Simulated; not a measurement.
# Calculated records

### How settings change the result for liquid (K,Li)2CO3 at 1000 K (114 atoms)

The cell holds 114 atoms: 19 C, 57 O, 14 K and 24 Li. Its edges and angles: a = 11.746 Å, b = 11.746 Å, c = 11.746 Å, α = 90.0°, β = 90.0°, γ = 90.0°. 14 K+, 24 Li+, 19 CO3 2- placed at random, at 1.9 g/cm^3; overlaps pushed apart, then 10 ps at 1400 K with harmonic planar carbonate ions with charges +1 on C and -1 on O; Joung-Cheatham ions (J. Phys. Chem. B 112, 9020 (2008)); charges of ions scaled by 0.8. Snapshot after 20 ps at 1000 K and fixed volume. The density is a measured one.

- method: Kohn-Sham DFT, PBE, PAW (set soft_2), plane waves (and 2 further levels or steps)
- program: unnamed code
- settings of one run: cutoff 420 eV, 1×1×1 k-mesh, fixed occupations, threads 4, repeats 1×1×1
- cost: 5 runs, 4.5 min in all on 4 threads of Intel Xeon 6975P-C (Granite Rapids), shared host (the runs of this entry)
- notes: One k-point samples the zone, so gaps and level spacings can miss the band edges. Filled and empty levels are parted by 1.78 eV (at Γ alone); a semilocal functional tends to put such gaps too low. In a disordered cell it changes from sample to sample and from frame to frame. The pressure of 6.4 GPa is that of one thermal frame, in which the classical model’s bond lengths enter as well as the volume, without the kinetic term.
- free energy per atom: -557.8384 eV/atom
- pressure: 6.356 GPa
- r.m.s. force component: 2.487 eV/Å
- spacing of highest filled and lowest empty level: 1.778 eV
- wall time of the 5 DFT runs: 4.5 min

Tightening the reference moves its forces by 7.0e-4 % with the preset high at the same cutoff, within the tolerance. No finished run tests a higher cutoff or a denser k-mesh on its own, so convergence there is open. Of the other numerical variants, cutoff 300 eV (4.4 %) lies over 1 %. Among the changes of functional, dispersion, potentials or spin set against this reference, functional HSE06 moves the forces most, by 425 meV/Å r.m.s. (17 %).

[Hosts, paths, dates, database ids (printed as entryN), source tags and the programs' standing remarks are cut or masked in the printed files.]
